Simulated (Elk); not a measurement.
# BaFeO3: moments or none

Aim: find out whether BaFeO3 carries moments when they start parallel, and what they gain.

Main program and level: Elk 11.2.3 (patched build); PBE with U = 5.40 eV, J = 0.90 eV on Fe d; all-electron APW+lo, Dirac cores, scalar-relativistic bands.

The database entry behind the starting cell differs from later determinations by our own check (an axis about 1.3 % long against later determinations), so it need not match the best structure at ambient conditions.

## 1. Starting point

It takes space group Pm-3m (No. 221, cubic). Conventional cell: a = 4.020 Å, b = 4.020 Å, c = 4.020 Å, α = 90.00°, β = 90.00°, γ = 90.00°. Ba has 12 O at 2.84 Å nearest. Fe has 6 O at 2.01 Å nearest. Nearest to O lie 2 Fe at 2.01 Å and 4 Ba at 2.84 Å. Farther neighbours and most contacts between anions are not listed.

## 2. Order 1, typed as ferro +

Parallel moments need no larger cell; this start tests for a ferromagnetic state only. A Hubbard U of customary size acts on the open shell; it was not fitted to this crystal.

Moments are seeded by fields in the spheres (the last three columns under atoms), set against the wanted direction and reduced each loop.

File elk.in:

```
tasks
  0
  33
  73

xctype
  20

reducebf
  0.6

epsengy
  1e-05

maxscl
  100

rgkmax
  7.0

nempty
  12

swidth
  0.003

lmaxi
  3

spinpol
  .true.

sppath
  './'

avec
  7.59669902100 0.00000000000 0.00000000000
  0.00000000000 7.59669902100 0.00000000000
  0.00000000000 0.00000000000 7.59669902100

atoms
  3
  'Ba.in'
  1
  0.0000000000 0.0000000000 0.0000000000   0.000000 0.000000 0.000000
  'Fe.in'
  1
  0.5000000000 0.5000000000 0.5000000000   0.000000 0.000000 -0.300000
  'O.in'
  3
  0.5000000000 0.5000000000 0.0000000000   0.000000 0.000000 0.000000
  0.0000000000 0.5000000000 0.5000000000   0.000000 0.000000 0.000000
  0.5000000000 0.0000000000 0.5000000000   0.000000 0.000000 0.000000

ngridk
  6 6 6

dft+u
  1 1
  2 2 0.198446 0.033074

plot3d
  0 0 0
  1 0 0
  0 1 0
  0 0 1
  21 21 21
```

Run with:

```sh
OMP_NUM_THREADS=4 elk
```

Numbers of over 12 decimals in the logs are rounded to 6 here.

What it wrote:

```text
Warning(gndstate): forces or DFT+U at lmaxo under 8 : 6
  [figures from our tests cut]: type lmaxo 8 and lmaxapw 10

--- INFO.OUT ---
┌─────────────────────────┐
│ Elk code version 11.2.3 │
└─────────────────────────┘

All units are atomic (Hartree, Bohr, etc.)

┌─────────────────────────────────────────────────┐
│ Ground-state run starting from atomic densities │
└─────────────────────────────────────────────────┘

Lattice vectors :
   7.596699021       0.000000000       0.000000000
   0.000000000       7.596699021       0.000000000
   0.000000000       0.000000000       7.596699021

Reciprocal lattice vectors :
  0.8270941484       0.000000000       0.000000000
   0.000000000      0.8270941484       0.000000000
   0.000000000       0.000000000      0.8270941484

Unit cell volume      :    438.4042548
Brillouin zone volume :   0.5658024774

Muffin-tin inner radius fraction :   0.1000000000E-01

Nuclei treated as point charges

Species : 1 (Ba)
 parameters loaded from : Ba.in
 name : barium
 nuclear charge    :   -56.00000000
 electronic charge :    56.00000000
 atomic mass :    250331.8071
 muffin-tin radius :    2.800000000
 number of radial points in muffin-tin :   1393
 inner part over the whole radius :   0.9950032293E-02
 number on inner part of muffin-tin    :    996
 approximate nuclear radius :   0.9171481901E-04
 number of mesh points to nuclear radius :    504
 atomic positions (lattice), magnetic fields (Cartesian) :
  1 :   0.00000000  0.00000000  0.00000000    0.00000000  0.00000000  0.00000000

Species : 2 (Fe)
 parameters loaded from : Fe.in
 name : iron
 nuclear charge    :   -26.00000000
 electronic charge :    26.00000000
 atomic mass :    101799.2075
 muffin-tin radius :    2.141914006
 number of radial points in muffin-tin :    993
 inner part over the whole radius :   0.9919286542E-02
 number on inner part of muffin-tin    :    698
 approximate nuclear radius :   0.7160107270E-04
 number of mesh points to nuclear radius :    334
 atomic positions (lattice), magnetic fields (Cartesian) :
  1 :   0.50000000  0.50000000  0.50000000    0.00000000  0.00000000 -0.30000000

Species : 3 (O)
 parameters loaded from : O.in
 name : oxygen
 nuclear charge    :   -8.000000000
 electronic charge :    8.000000000
 atomic mass :    29165.12205
 muffin-tin radius :    1.606435505
 number of radial points in muffin-tin :    593
 inner part over the whole radius :   0.9821042156E-02
 number on inner part of muffin-tin    :    406
 approximate nuclear radius :   0.5115538663E-04
 number of mesh points to nuclear radius :    174
 atomic positions (lattice), magnetic fields (Cartesian) :
  1 :   0.50000000  0.50000000  0.00000000    0.00000000  0.00000000  0.00000000
  2 :   0.00000000  0.50000000  0.50000000    0.00000000  0.00000000  0.00000000
  3 :   0.50000000  0.00000000  0.50000000    0.00000000  0.00000000  0.00000000

Total number of atoms per unit cell :    5
Total muffin-tin volume :    185.2095994
 ratio of muffin-tin to unit cell volume :   0.4224630518

Spin treatment :
 spin-polarised
 global magnetic field (Cartesian) :    0.000000000       0.000000000       0.000000000
 collinear magnetisation in z-direction

Number of Bravais lattice symmetries :   48
Number of crystal symmetries         :   48
Crystal has inversion symmetry
Real symmetric eigensolver will be used

k-point grid :      6     6     6
k-point offset :    0.000000000       0.000000000       0.000000000
k-point set is reduced with full crystal symmetry group
Total number of k-points :       20

Muffin-tin radius times maximum |G+k| :    7.000000000
 using average radius
Maximum |G+k| for APW functions       :    3.585617181
Maximum (1/2)|G+k|²                   :    6.428325284
Maximum |G| for potential and density :    12.00000000
Constant for pseudocharge density :    8
 order of it for each species :   15  15  15
 order of it for pair densities of each species (exact exchange by exxq0 0: 15) :   15  12   5
Radial integration step length :    1

G-vector grid sizes :     30    30    30
Number of G-vectors :    12893

Maximum angular momentum used for
 APW functions            :    8
 outer part of muffin-tin :    6
 inner part of muffin-tin :    3

Total nuclear charge    :   -106.0000000
Total core charge       :    52.00000000
Total valence charge    :    54.00000000
Total excess charge     :    0.000000000
Total electronic charge :    106.0000000

Effective Wigner radius, rₛ :   0.9957724243

Number of empty states         :     60
Total number of valence states :    176
Total number of core states    :     52

Third-order local-orbitals added for an l without core states : T
Total number of local-orbitals :     65

Exchange-correlation functional :     20     0     0
 Perdew-Burke-Ernzerhof, Phys. Rev. Lett. 77, 3865 (1996)
 gradient requirement :    1
 generalised gradient approximation (GGA)

DFT+U calculation
 fully localised limit (FLL)
 see Phys. Rev. B 52, R5467 (1995)
 species : 2 (Fe), l = 2, U =   0.19844600, J =   0.03307400

Smearing type :    3
 Fermi-Dirac
Smearing width :   0.3000000000E-02
Effective electronic temperature (K) :    947.3250744

Mixing type :    3
 Broyden mixing, J. Phys. A: Math. Gen. 17, L317 (1984)

Kohn-Sham potential initialised from atomic data

┌──────────────────────────────┐
│ Self-consistent loop started │
└──────────────────────────────┘

┌─────────────────┐
│ Loop number : 1 │
└─────────────────┘

Energies :
 Fermi                       :     0.142541
 sum of occupied eigenvalues :     -5867.5843050207
 electron kinetic            :      10197.286118541
 core electron kinetic       :      9748.5345756472
 Coulomb                     :     -19556.095677615
 Coulomb potential           :     -15703.211872753
 nuclear-nuclear             :     -1027.0915150280
 electron-nuclear            :     -21375.637081662
 Hartree                     :      2846.6329190748
 Madelung                    :     -11704.489741239
 xc potential                :     -361.47023246570
 xc effective B-field        :    -0.284030
 external B-field            :      0.000000
 exchange                    :     -274.71640771727
 correlation                 :     -5.050162
 DFT+U                       :     0.277130
 electron entropic           :    -0.71378597803610E-03
 total energy                :     -9638.2997127346
 (external B-field energy excluded from total)

Density of states at Fermi energy :    22.56501933
 (states/Hartree/unit cell)

Estimated indirect band gap :   0.7183082882E-02
 from k-point 16 to k-point 4
Estimated direct band gap   :   0.1134666373E-01
 at k-point 3

Charges :
 core                        :    52.00000000
[...]
atom 3                    :   0.5172850947E-01
 total in muffin-tins        :    3.759754330
 total moment                :    3.978252022

┌─────────────────┐
│ Loop number : 2 │
└─────────────────┘

Energies :
 Fermi                       :     0.130072
 sum of occupied eigenvalues :     -5867.7947275887
 electron kinetic            :      10194.293406839
 core electron kinetic       :      9746.5305601940
 Coulomb                     :     -19556.549857397
 Coulomb potential           :     -15703.086563433
 nuclear-nuclear             :     -1027.0915150280
 electron-nuclear            :     -21376.665303595
 Hartree                     :      2847.2069612261
 Madelung                    :     -11705.006575680
 xc potential                :     -358.70079015464
 xc effective B-field        :    -0.312391
 external B-field            :      0.000000
 exchange                    :     -274.77612906383
 correlation                 :     -5.048398
 DFT+U                       :     0.286223
 electron entropic           :    -0.53766637972341E-03
 total energy                :     -9641.7952921651
 (external B-field energy excluded from total)

Density of states at Fermi energy :    17.10178446
 (states/Hartree/unit cell)

Estimated indirect band gap :   0.7443886726E-02
 from k-point 16 to k-point 4
Estimated direct band gap   :   0.2983802393E-01
 at k-point 12

Charges :
 core                        :    52.00000000
 valence                     :    54.00000000
 interstitial                :    6.598052409
 muffin-tins (core leakage)
  species : 1 (Ba)
   atom 1                    :    53.61884538     (  0.5188756226E-05)
  species : 2 (Fe)
   atom 1                    :    22.86449842     ( -0.2192825281E-06)
  species : 3 (O)
   atom 1                    :    7.639534599     ( -0.1718989542E-06)
   atom 2                    :    7.639534599     ( -0.1718989542E-06)
   atom 3                    :    7.639534599     ( -0.1718989542E-06)
 total in muffin-tins        :    99.40194759
 total calculated charge     :    105.9995483
 total charge                :    106.0000000
 error                       :   0.4517259139E-03

Moments :
 interstitial                :   0.1844187169
 muffin-tins
  species : 1 (Ba)
   atom 1                    :   0.3793249282E-02
  species : 2 (Fe)
   atom 1                    :    3.770678941
  species : 3 (O)
   atom 1                    :   0.1368201994E-01
   atom 2                    :   0.1368201994E-01
   atom 3                    :   0.1368201994E-01
 total in muffin-tins        :    3.815518250
 total moment                :    3.999936966

RMS change in Kohn-Sham potential (target) :    2.709139190     (  0.1000000000E-05)
Absolute change in total energy (target)   :    3.495579431     (  0.1000000000E-04)

[... loops 3 to 24 left out ...]

┌──────────────────┐
│ Loop number : 25 │
└──────────────────┘

Energies :
 Fermi                       :     0.235820
 sum of occupied eigenvalues :     -5854.0020232114
 electron kinetic            :      10203.368380370
 core electron kinetic       :      9748.0222159420
 Coulomb                     :     -19561.735310631
 Coulomb potential           :     -15692.683661421
 nuclear-nuclear             :     -1027.0915150280
 electron-nuclear            :     -21397.085539136
 Hartree                     :      2862.4417435329
 Madelung                    :     -11715.393479920
 xc potential                :     -364.35935528884
 xc effective B-field        :    -0.327388
 external B-field            :      0.000000
 exchange                    :     -274.88694088221
 correlation                 :     -5.072197
 DFT+U                       :     0.371443
 electron entropic           :    -0.17099704737254E-02
 total energy                :     -9637.9563351563
 (external B-field energy excluded from total)

Density of states at Fermi energy :    57.19673449
 (states/Hartree/unit cell)

Estimated indirect band gap :   0.2305467275E-02
 from k-point 7 to k-point 6
Estimated direct band gap   :   0.8558120523E-02
 at k-point 10

Charges :
 core                        :    52.00000000
 valence                     :    54.00000000
 interstitial                :    6.833621459
 muffin-tins (core leakage)
  species : 1 (Ba)
   atom 1                    :    53.77081773     (  0.5081743986E-05)
  species : 2 (Fe)
   atom 1                    :    24.05470574     ( -0.2192836472E-06)
  species : 3 (O)
   atom 1                    :    7.113618356     ( -0.1693335729E-06)
   atom 2                    :    7.113618356     ( -0.1693335729E-06)
   atom 3                    :    7.113618356     ( -0.1693335729E-06)
 total in muffin-tins        :    99.16637854
 total calculated charge     :    105.9997032
 total charge                :    106.0000000
 error                       :   0.2968055583E-03

Moments :
 interstitial                :   0.1188730235
 muffin-tins
  species : 1 (Ba)
   atom 1                    :   0.6895960830E-02
  species : 2 (Fe)
   atom 1                    :    3.904007525
  species : 3 (O)
   atom 1                    :   0.6547204527E-01
   atom 2                    :   0.6547204527E-01
   atom 3                    :   0.6547204527E-01
 total in muffin-tins        :    4.107319621
 total moment                :    4.226192645

RMS change in Kohn-Sham potential (target) :   0.4042800148E-06 (  0.1000000000E-05)
Absolute change in total energy (target)   :   0.6406893590E-05 (  0.1000000000E-04)

Convergence targets achieved

┌──────────────────┐
│ Loop number : 26 │
└──────────────────┘

Energies :
 Fermi                       :     0.235820
 sum of occupied eigenvalues :     -5854.0020163666
 electron kinetic            :      10203.368373781
 core electron kinetic       :      9748.0222180815
 Coulomb                     :     -19561.735299155
 Coulomb potential           :     -15692.683670201
 nuclear-nuclear             :     -1027.0915150280
 electron-nuclear            :     -21397.085507328
 Hartree                     :      2862.4417232010
 Madelung                    :     -11715.393464055
 xc potential                :     -364.35933252717
 xc effective B-field        :    -0.327389
 external B-field            :      0.000000
 exchange                    :     -274.88694014893
 correlation                 :     -5.072197
 DFT+U                       :     0.371443
 electron entropic           :    -0.17099677763295E-02
 total energy                :     -9637.9563295857
 (external B-field energy excluded from total)

Density of states at Fermi energy :    57.19668321
 (states/Hartree/unit cell)

Estimated indirect band gap :   0.2305375813E-02
 from k-point 7 to k-point 6
Estimated direct band gap   :   0.8558503909E-02
 at k-point 10

Charges :
 core                        :    52.00000000
 valence                     :    54.00000000
 interstitial                :    6.833621585
 muffin-tins (core leakage)
  species : 1 (Ba)
   atom 1                    :    53.77081778     (  0.5081745933E-05)
  species : 2 (Fe)
   atom 1                    :    24.05470444     ( -0.2192835229E-06)
  species : 3 (O)
   atom 1                    :    7.113618732     ( -0.1693331368E-06)
   atom 2                    :    7.113618732     ( -0.1693331368E-06)
   atom 3                    :    7.113618732     ( -0.1693331368E-06)
 total in muffin-tins        :    99.16637842
 total calculated charge     :    105.9997032
 total charge                :    106.0000000
 error                       :   0.2968056134E-03

Moments :
 interstitial                :   0.1188724197
 muffin-tins
  species : 1 (Ba)
   atom 1                    :   0.6895702082E-02
  species : 2 (Fe)
   atom 1                    :    3.904007826
  species : 3 (O)
   atom 1                    :   0.6547408302E-01
   atom 2                    :   0.6547408302E-01
   atom 3                    :   0.6547408302E-01
 total in muffin-tins        :    4.107325777
 total moment                :    4.226198197

┌──────────────────────────────┐
│ Self-consistent loop stopped │
└──────────────────────────────┘

Warning : forces or DFT+U at lmaxo under 8 : 6

Wrote STATE.OUT
```

Elapsed: 3.2 min, on 4 threads of Arm Neoverse V1, shared host; peak memory 0.49 GiB; 12 min of CPU time.

Spin moment in the muffin-tin sphere by atom:

```
atom  spin moment in the muffin-tin sphere (μB)
 Ba1                                       0.01
 Fe2                                       3.90
  O3                                       0.07
  O4                                       0.07
  O5                                       0.07
```

Read from the output:

```
density of states at the Fermi level : 2.102 states/eV/cell
moment between the spheres           : 0.1189 μB
magnetization                        : 4.226 μB
final state                          : ferromagnetic
```

After 26 cycles the largest moment stands at 3.90 μB.

(Continued in part 2 of 3.)

[Logs and program files are shortened in this print: banners, set-up blocks, solver, clock and traceback lines can be left out without a mark of their own.]

[Logs are printed without paths, hosts, clocks, repeated set-up lines and the standing remarks that a program may print on its own settings, such as how far it seeks lower states.]

[Hosts, paths, dates, database ids (printed as entryN), source tags and the programs' standing remarks are cut or masked in the printed files.]

[Where a cell is said to come from a database of computed structures, the database is the Materials Project.]
